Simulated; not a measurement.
# I_S (+1) in a 56-atom cell of SrAl2S4 (Cccm), part 2 of 2

Wanted: the geometry of I_S at charge +1 in SrAl2S4 (Cccm), and the states that it brings. We take a cell of 56 host atoms with 1 S taken out and 1 I put in.

Plane-wave PAW DFT, PBEsol and LDA; relaxation and single points of a defect supercell at fixed charge in a uniform background.

So far: Starting point; Geometry, PBEsol.

## (3) Single point on the relaxed structure

Level of this step: plane-wave PAW DFT, PBEsol; single point of a charged defect supercell on the structure relaxed with PBEsol.

Defect states can disperse in a cell of this size, so the energy is taken again at a 2×2×2 shifted mesh, on the relaxed structure. This run also reports how far each state near the gap is spread.

The sampling is now a 2×2×2 shifted mesh.

File qp1.point/input.yaml:

```yaml
crystal:
  checkpoint: "../qp1.relax.run"
  host: checkpoint
total_charge: 1
basis:
  ecutwfc: 420
  xc_grid: 2
hamiltonian:
  xc: pbesol
kpoints:
  mp_grid: { grid: [2, 2, 2], shift: [0.5, 0.5, 0.5] }
scf:
  occupations: { method: fermi_dirac, width: 0.01 }
  max_iter: 80
output:
  forces: true
  eigenvalues: true
  charged_corrections:
    epsilon: [5.15, 4.65, 4.64]
    static_epsilon: [9.32, 8.46, 7.92]
    defect_position: [0.323636, 0.676364, 0.591067]
  eigenstates: { localisation: true }
  populations: true
  band_densities: [{ bands: [v1, v1] }, { bands: [c1, c1] }]
  write_density: true
  write_potential: true
  volumetric_format: npy
checkpoint:
  read: "../qp1.relax.run"
  write: "../qp1.point.run"
  compress: false
  write_wavefunctions: false
  write_every: 100000
```

The run is started by

```sh
$ dft run input.yaml --threads 4 --pin off --max-ram 7536MiB --backend cpu --events-out ev --progress --plain --runs-dir out
```

Numbers of over 12 decimals in the logs are rounded to 6 here.

The program printed:

```text
[...]
crystal.checkpoint: the structure is that of <dir>, a `relax` run, at its step 7: its result, under pbesol at a charge of 1 e; 56 atoms read, 0 with a starting moment; crystal.structure_sha256 for this input is
[...]
Crystal: 56 atoms, lattice volume = 1277.713 Å³
Basis set: ecut = 420 eV, 24919 PW (Γ), exchange–correlation on 200×162×160 points (8 copies of the dense FFT grid, shifted against one another)
Bands: 221, of which v1, the nominal top of the filled ones, is band 165 counted from 1 (164 counted from 0)
Symmetry: 1 space group operations
[...]
k-points: 4 of 8 (time reversal used)
[...]
iter 1 solved again at ethr=7.08e-7 eV; its pass at ethr=3.10e-3 eV (dr2=2.34e-3 eV) is discarded
[...]
SCF iter   6: F=-71281.966761 eV  HF=-71281.966761 eV  |F-HF|=2.59e-8  |Δ(HF+E_count)|=   2.24e-7  Δρ=6.12e-7  dr2=1.18e-8  ethr=3.03e-11  ⟨swp⟩=10.2  Hψ=6261  notcnv=0
SCF 1 converged in 6 iterations: F = -71281.966761 eV  dr2 = 1.18e-8
[...]
SCF converged after 6 iterations
Free energy (F): -71281.966761 eV
[...]
Internal energy: -71281.966761 eV  (E = F + TS)
E sigma→0 (E₀):  -71281.966761 eV
Fermi energy:    6.460141 eV
[...]
--- Forces (eV/Å), atoms counted from 1 ---
  atom   1  Sr     0.00124478    -0.00392000    -0.00604367
  atom   2  Sr    -0.00073959    -0.00476587    -0.00260506
  [... 3 atoms left out ...]
  atom   6  Sr    -0.00259736     0.00243964     0.00283762
  [... 3 atoms left out ...]
  atom  10  Al     0.01139179     0.00467094    -0.00643585
  [... 2 atoms left out ...]
  atom  13  Al    -0.00495534    -0.01128612     0.00527090
  [... 12 atoms left out ...]
  atom  26  I      0.04588260     0.01703602     0.00379595
  [... 2 atoms left out ...]
  atom  29  S     -0.04067804    -0.01034788    -0.00525487
  atom  30  S     -0.01504969    -0.00571761    -0.00434779
  atom  31  S     -0.04340380    -0.00650788    -0.00382427
  [... 14 atoms left out ...]
  atom  46  S      0.02354019     0.00512281     0.01260290
  [... 9 atoms left out ...]
  atom  56  S     -0.02212676    -0.00559891    -0.01180699
  max |Σ_I F_I| component: 4.97e-5 eV/Å
[...]
F Makov-Payne    = n/a  (the rows are of the electrons' constant alone; dft place-levels tells what screens the charge)
[...]
--- Band table (eV) ---
[...]
[... further k-points left out ...]
--- Löwdin populations: 56 sites ---
  site symbol       q [e]
     0     Sr      8.3150
     1     Sr      8.3279
  [... 3 atoms left out ...]
     5     Sr      8.3279
  [... 3 atoms left out ...]
     9     Al      2.4561
  [... 2 atoms left out ...]
    12     Al      2.5196
  [... 12 atoms left out ...]
    25      I     16.9756
  [... 2 atoms left out ...]
    28      S      6.4907
    29      S      6.5879
    30      S      6.5866
  [... 14 atoms left out ...]
    45      S      6.5311
  [... 9 atoms left out ...]
    55      S      6.5309
  spilling = 0.011928 (of n_electrons = 330.000000)
--- Band densities, each state counted as filled ---
  window                                       electrons  max residual (eV)  cut levels
  bands: [v1, v1]                               2.000000             3.5e-9           0
  bands: [c1, c1]                               2.000000             3.3e-4           0
```

Elapsed: 1.7 min, on 4 threads of Arm Neoverse V1, shared host; peak memory 5 GiB; 6.5 min of CPU time.

Under PBEsol at a 2×2×2 shifted mesh the largest force component on this structure is 0.05 eV/Å.

From eigenstates.tsv, first k-point; energies on the run's zero. The participation number counts the atoms that a state is spread over, of 56; bands count from 0.

| spin | band | energy (eV) | occupation | participation | largest share on | share |
| --- | --- | --- | --- | --- | --- | --- |
| both | 159 | 4.226 | 2.00 | 25.2 | S50 | 0.06 |
| both | 160 | 4.357 | 2.00 | 26.5 | S32 | 0.07 |
| both | 161 | 4.440 | 2.00 | 35.3 | S54 | 0.05 |
| both | 162 | 4.447 | 2.00 | 26.7 | S48 | 0.06 |
| both | 163 | 4.526 | 2.00 | 25.5 | S52 | 0.06 |
| both | 164 | 4.546 | 2.00 | 22.5 | S38 | 0.07 |
| both | 165 | 8.356 | 0.00 | 13.2 | Al10 | 0.18 |
| both | 166 | 8.578 | 0.00 | 32.8 | Al10 | 0.09 |
| both | 167 | 8.608 | 0.00 | 39.4 | Al10 | 0.06 |
| both | 168 | 8.719 | 0.00 | 46.8 | Al20 | 0.04 |
| both | 169 | 8.732 | 0.00 | 46.4 | Sr7 | 0.04 |

Under PBEsol at the first k-point of a 2×2×2 shifted mesh, the highest filled state is spread over 22 of 56 atoms, and the lowest empty one, 3.81 eV above it, is spread over 13 of 56 atoms.

Valence electrons by atom (Löwdin), nearest atoms first, with the excess over far atoms of the same element, which can also hold differences between inequivalent host sites (the log counts sites from 0):

| atom | distance from the centre (Å) | electrons | excess |
| --- | --- | --- | --- |
| I26 | 0.23 | 16.976 | - |
| Al10 | 2.56 | 2.456 | 0.010 |
| Al13 | 2.63 | 2.520 | 0.073 |
| S30 | 3.26 | 6.588 | 0.025 |
| Sr2 | 3.27 | 8.328 | 0.010 |
| Sr6 | 3.28 | 8.328 | 0.010 |
| S29 | 3.53 | 6.491 | -0.072 |
| S31 | 3.65 | 6.587 | 0.023 |

Smooth density of the highest filled band in the ab plane at fractional z = 0.591, through the centre, with atoms of Sr and Al and I and S within 0.45 Å of it.

Values in units of 1e-2 Å⁻³, 13 rows by 16 columns, each cell a mean:
```
0.0 0.0 0.0 0.0 0.0 0.0 0.0 0.0 0.0 0.1 0.2 0.1 0.0 0.0 0.0 0.0
0.0 0.0 0.0 0.0 0.0 0.0 0.0 0.0 0.1 0.2 0.1 0.0 0.0 0.0 0.0 0.0
0.0 0.0 0.0 0.0 0.0 0.0 0.0 0.0 0.0 0.1 0.1 0.4 0.4 0.1 0.0 0.0
0.1 0.1 0.0 0.0 0.0 0.1 0.0 0.0 0.0 0.1 0.0 0.4 1.6 0.7 0.2 0.0
0.4 0.7 0.0 0.0 0.0 0.1 0.0 0.0 0.0 0.5 0.4 0.1 0.8 1.5 1.9 0.1
0.2 1.0 0.3 0.1 0.0 0.1 0.0 0.0 0.0 0.2 0.8 0.2 0.1 0.8 1.6 0.3
0.0 0.1 0.2 0.1 0.0 0.0 0.0 0.0 0.0 0.1 0.1 0.1 0.0 0.0 0.2 0.1
0.0 0.1 0.0 0.0 0.0 0.0 0.0 0.0 0.0 0.0 0.0 0.0 0.0 0.0 0.0 0.0
0.0 0.1 0.1 0.2 0.1 0.0 0.0 0.0 0.0 0.0 0.0 0.0 0.1 0.0 0.0 0.0
0.0 0.0 0.0 0.5 0.9 0.2 0.0 0.0 0.0 0.0 0.0 0.0 0.2 0.4 0.1 0.0
0.0 0.0 0.0 0.1 1.0 0.9 0.9 0.1 0.3 0.5 0.1 0.1 0.5 0.6 0.4 0.0
0.0 0.1 0.0 0.0 0.1 0.8 2.0 0.2 0.4 1.7 1.0 0.1 0.3 0.6 0.2 0.0
0.0 0.0 0.0 0.0 0.0 0.1 0.4 0.2 0.1 0.7 0.8 0.3 0.0 0.1 0.1 0.0
```
Columns run along a (14.7 Å), rows up along b (12.0 Å). Atoms in or near the plane, at fractional coordinates: Sr at (0.37, 0.89), Sr at (0.88, 0.38), Al at (0.10, 0.90), Al at (0.62, 0.38), Al at (0.13, 0.37), Al at (0.63, 0.87), I at (0.35, 0.65), S at (0.83, 0.17), S at (0.34, 0.16), S at (0.84, 0.66).

Smooth density of the lowest empty band in the ab plane at fractional z = 0.591, through the centre, with atoms of Sr and Al and I and S within 0.45 Å of it.

Ten steps, logarithmic in the rise over the least value, from '0' (0.00 Å⁻³) to '9' (0.12 Å⁻³), each cell a mean:
```
23455542111000123211000000000000000000001
14556776410000013321100000000000000000000
03566689852000022111100000000000000000000
01467899975101102320000000000000000000000
00247899986212321121000000000000000000000
00024678876234443100000000000000000000000
00001245554135543210000000000000000000000
00000011111125532100000000000000000000000
00000000000003663211000111000000000000000
00000110000002455653210012100000000000000
00000111100002467776432112211000000000000
00000001100001246666543211111001100000000
00000000000000124455554321011001121000000
00000000000000012334444321011000123201100
00000001100000001122222210011100001201100
00000000111000000111111000001110000000000
11111100011100000000000001111110000011000
11111110000100000000000000011100000000000
01111111000000000000000000000000011100000
00011111000000000000000000000000111210000
00111000000000000000000000000000122221000
01234421000000000000000000000000001221100
10124554210000000000000000000000000001111
22322344321000111100000000000000000000011
```
Columns run along a (14.7 Å), rows up along b (12.0 Å). Atoms in or near the plane, at fractional coordinates: Sr at (0.37, 0.89), Sr at (0.88, 0.38), Al at (0.10, 0.90), Al at (0.62, 0.38), Al at (0.13, 0.37), Al at (0.63, 0.87), I at (0.35, 0.65), S at (0.83, 0.17), S at (0.34, 0.16), S at (0.84, 0.66).

Electrostatic potential energy in the ab plane at fractional z = 0.591, through the centre, with atoms of Sr and Al and I and S within 0.45 Å of it. With pseudopotentials it is smooth inside the atoms' cores, unlike the true potential.

Values in eV, 13 rows by 16 columns, each cell a mean:
```
 -1  -9  -1   7   5 -14 -12   6   8  -1  -1   7  10  10  10   9
  6  -7 -10   4   7 -11 -31 -11   7  -2  -9  -2   9  10  10  10
 10   5  -4   1   3   4  -9 -10   6   7  -4  -7   5  10  10  10
 10  10   9   5 -11  -6   3   6   7   9   9   5 -14 -11   8   9
  8   3   7   9  -4   5  -6   7   9   4   8  10  -5 -27  -6   9
  9  -2  -8   8   8  -4  -9   5   9  -2  -9   8   8  -1  -1   9
  8   4   0   7  10   9   7   8   7   2  -1   6   5   0   4   9
  7  -5  -8   5  10  10  10  10   7  -8  -7   5   5 -21 -23   2
  7   3  -8  -7   8  10  10  10  10   1  -8  -5   7  -5 -29 -16
  6   9   4  -1  -5   3  10  10  10   9   3   0  -6   1   0  -4
  8   8   9   8 -14 -26   1   9   9   8   9   8 -15 -25   0   8
  8  -4  -1   9   6 -16  -8   9   8  -3  -1  10   6 -16  -8   9
  5   0  -9   6   7   4   6   9   9   3  -8   7  10   9   8   8
```
Columns run along a (14.7 Å; values clipped at the 3rd and 97th percentile), rows up along b (12.0 Å). Atoms in or near the plane, at fractional coordinates: Sr at (0.37, 0.89), Sr at (0.88, 0.38), Al at (0.10, 0.90), Al at (0.62, 0.38), Al at (0.13, 0.37), Al at (0.63, 0.87), I at (0.35, 0.65), S at (0.83, 0.17), S at (0.34, 0.16), S at (0.84, 0.66).

## (4) Levels and charges at this geometry, LDA

LDA on the same structure is run to see how far the result rests on the functional, though not on the errors that semilocal functionals share; the sampling changes too, to one point at (¼, ¼, ¼), so differences hold both changes. This run also reports how far each state near the gap is spread.

The sampling is now one point at (¼, ¼, ¼).

qp1.lda/input.yaml, as its differences from qp1.point/input.yaml of step 3:

```diff
@@ -8,5 +8,5 @@
 hamiltonian:
-  xc: pbesol
+  xc: lda
 kpoints:
-  mp_grid: { grid: [2, 2, 2], shift: [0.5, 0.5, 0.5] }
+  mp_grid: { grid: [1, 1, 1], shift: [0.25, 0.25, 0.25] }
 scf:
@@ -27,5 +27,5 @@
   volumetric_format: npy
+  elf: true
 checkpoint:
-  read: "../qp1.relax.run"
-  write: "../qp1.point.run"
+  write: "../qp1.lda.run"
   compress: false
```

The program printed:

```text
[...]
Crystal: 56 atoms, lattice volume = 1277.713 Å³
Basis set: ecut = 420 eV, 24919 PW (Γ), exchange–correlation on 200×162×160 points (8 copies of the dense FFT grid, shifted against one another)
Bands: 221, of which v1, the nominal top of the filled ones, is band 165 counted from 1 (164 counted from 0)
Symmetry: 1 space group operations
[...]
k-points: 1
[...]
SCF iter   1: F=—  HF=-70160.711709 eV  |F-HF|=—  |Δ(HF+E_count)|=         —  Δρ=5.37e-3  dr2=4.27e-1  ethr=1.77e-3  ⟨swp⟩=10.0  Hψ=1333  notcnv=0  defer=13
[...]
SCF iter   8: F=-70160.560066 eV  HF=-70160.560066 eV  |F-HF|=4.03e-9  |Δ(HF+E_count)|=   4.09e-8  Δρ=9.32e-7  dr2=2.37e-8  ethr=3.03e-11  ⟨swp⟩=21.0  Hψ=2304  notcnv=0
SCF 1 converged in 8 iterations: F = -70160.560066 eV  dr2 = 2.37e-8
[...]
SCF converged after 8 iterations
Free energy (F): -70160.560066 eV
[...]
[... 14 atoms left out ...]
  atom  46  S     -0.00106387    -0.01288602    -0.14146035
  [... 9 atoms left out ...]
  atom  56  S      0.00310157    -0.01209940     0.14075267
  max |Σ_I F_I| component: 5.03e-5 eV/Å
[...]
--- Band table (eV) ---
[...]
--- Löwdin populations: 56 sites ---
  site symbol       q [e]
     0     Sr      8.3175
     1     Sr      8.3300
  [... 3 atoms left out ...]
     5     Sr      8.3302
  [... 3 atoms left out ...]
     9     Al      2.4679
  [... 2 atoms left out ...]
    12     Al      2.5278
  [... 12 atoms left out ...]
    25      I     16.9752
  [... 2 atoms left out ...]
    28      S      6.4825
    29      S      6.5804
    30      S      6.5782
  [... 14 atoms left out ...]
    45      S      6.5240
  [... 9 atoms left out ...]
    55      S      6.5236
  spilling = 0.012054 (of n_electrons = 330.000000)
--- Band densities, each state counted as filled ---
  window                                       electrons  max residual (eV)  cut levels
  bands: [v1, v1]                               2.000000             1.6e-9           0
  bands: [c1, c1]                               2.000000             2.3e-4           0
[key lines of the parts left out:]
Fermi energy:    6.265312 eV
```

Elapsed: 24 s, on 4 threads; peak memory 1.8 GiB; 90 s of CPU time.

Under LDA at one point at (¼, ¼, ¼) the largest force component on this structure is 0.15 eV/Å, so it isn't at rest in these settings.

Under LDA at one point at (¼, ¼, ¼), the highest filled state is spread over 24 of 56 atoms, and the lowest empty one, 3.73 eV above it, is spread over 14 of 56 atoms.

Smooth density of the highest filled band in the ab plane at fractional z = 0.591, through the centre, with atoms of Sr and Al and I and S within 0.45 Å of it.

Ten steps, logarithmic in the rise over the least value, from '0' (0.000 Å⁻³) to '9' (0.055 Å⁻³), each cell a mean:
```
00000000000000001111000000012211000000000
00000000000000122100001111111111000000000
00000000000000112210001233100000000000000
00000000000000000010001244312321000000000
00000000000000000000000123313565310000000
11100000001100000000000011103577741000001
33321000001110000000011100001468873221002
45553100000100000000012332100146754764102
35676310000000000000012445421001247997521
14677520000000000000001245542100147998641
01456522211000000000000013443100024687642
00123212332100000000000000012100002345432
00000002332100000000000001100000000011110
00111001121100000000000000110000001110000
00122200000000000000000000000000001222100
00023311332000000000000000000000000001110
00012212465420000000000000000012211000100
00000101467751010000111000000002443200000
00000000357874443101234321000001345421000
00000000135773786410245654200012222431000
00000000002335899741146787520002454211000
00000000000014799753025788741001245430000
00000000000001467653102466641000012332000
00000000000000134432100012211100001111000
```
Columns run along a (14.7 Å), rows up along b (12.0 Å). Atoms in or near the plane, at fractional coordinates: Sr at (0.37, 0.89), Sr at (0.88, 0.38), Al at (0.10, 0.90), Al at (0.62, 0.38), Al at (0.13, 0.37), Al at (0.63, 0.87), I at (0.35, 0.65), S at (0.83, 0.17), S at (0.34, 0.16), S at (0.84, 0.66).

From the caveats of place-levels on the PBEsol run of this state at a 2×2×2 shifted mesh, each cut to its opening words:

- charge +1: it parts from the run at its places by a charge that spreads by about 2.5 Å along one vector (1.6 Å or more is wide), by its potential at epsilon [5.15, 4.65, [...]
- charge +1: its displacements don't fall off away from the defect: farther atoms stand 0.041 Å off the host's places

## (5) Outcome

```json
{
 "charge": "+1",
 "total moment": "none, the run has no spin polarisation",
 "energy gained in the first finished relaxation of this state as set up": "2.90 eV, from the randomly displaced start",
 "largest displacement from the ideal sites (PBEsol)": "0.39 Å",
 "neighbours of I26 (PBEsol)": "Al 2.60, Al 2.78, Sr 3.33, Sr 3.33, S 3.35, S 3.43 Å",
 "move of I26 off its site": "0.23 Å",
 "highest filled state at the first k-point (PBEsol, 2×2×2 shifted mesh)": "spread over 22 of 56 atoms",
 "lowest empty state at the first k-point (PBEsol, 2×2×2 shifted mesh)": "3.81 eV above it, spread over 13 of 56 atoms",
 "highest filled state at the first k-point (LDA, one point at (¼, ¼, ¼))": "spread over 24 of 56 atoms",
 "lowest empty state at the first k-point (LDA, one point at (¼, ¼, ¼))": "3.73 eV above it, spread over 14 of 56 atoms"
}
```

At charge +1 the cell relaxes by 2.90 eV from its start (a figure that depends in part on that start) in its first finished relaxation; after the last one (PBEsol) atoms stand up to 0.39 Å from the ideal sites; at the first k-point (PBEsol, 2×2×2 shifted mesh) the highest filled state is spread over 22 of 56 atoms and the lowest empty one lies 3.81 eV above it. place-levels (PBEsol) holds charge +1 at 0 μB, and puts (+1/0) at 3.34 eV above the valence top, with a gap of 3.80 eV. The energy fell by 2.900 eV from the randomly displaced start; against the sites as typed, Al13 ends farthest off, by 0.39 Å, once the mean shift is taken out. Against a neutral run at the same places, place-levels reads the difference in charge as wide (2.50 Å where it is widest against the cell, wide from 1.60 Å); the carrier so read can be that of either run. Limits (PBEsol results): PBEsol makes the gap too small and tends to spread out bound carriers; spin–orbit coupling, which can matter with heavy atoms, is left out.

[Logs are printed without paths, hosts, clocks, repeated set-up lines and the standing remarks that a program may print on its own settings, such as how far it seeks lower states.]

[Hosts, paths, dates, database ids (printed as entryN), source tags and the programs' standing remarks are cut or masked in the printed files.]

[A defect's name tells the site on which it was built; relaxed atoms can leave that site.]

[For some hosts the program warned that the k-mesh of the response run may be too coarse for force constants and the static dielectric constant; such warnings are not shown here.]
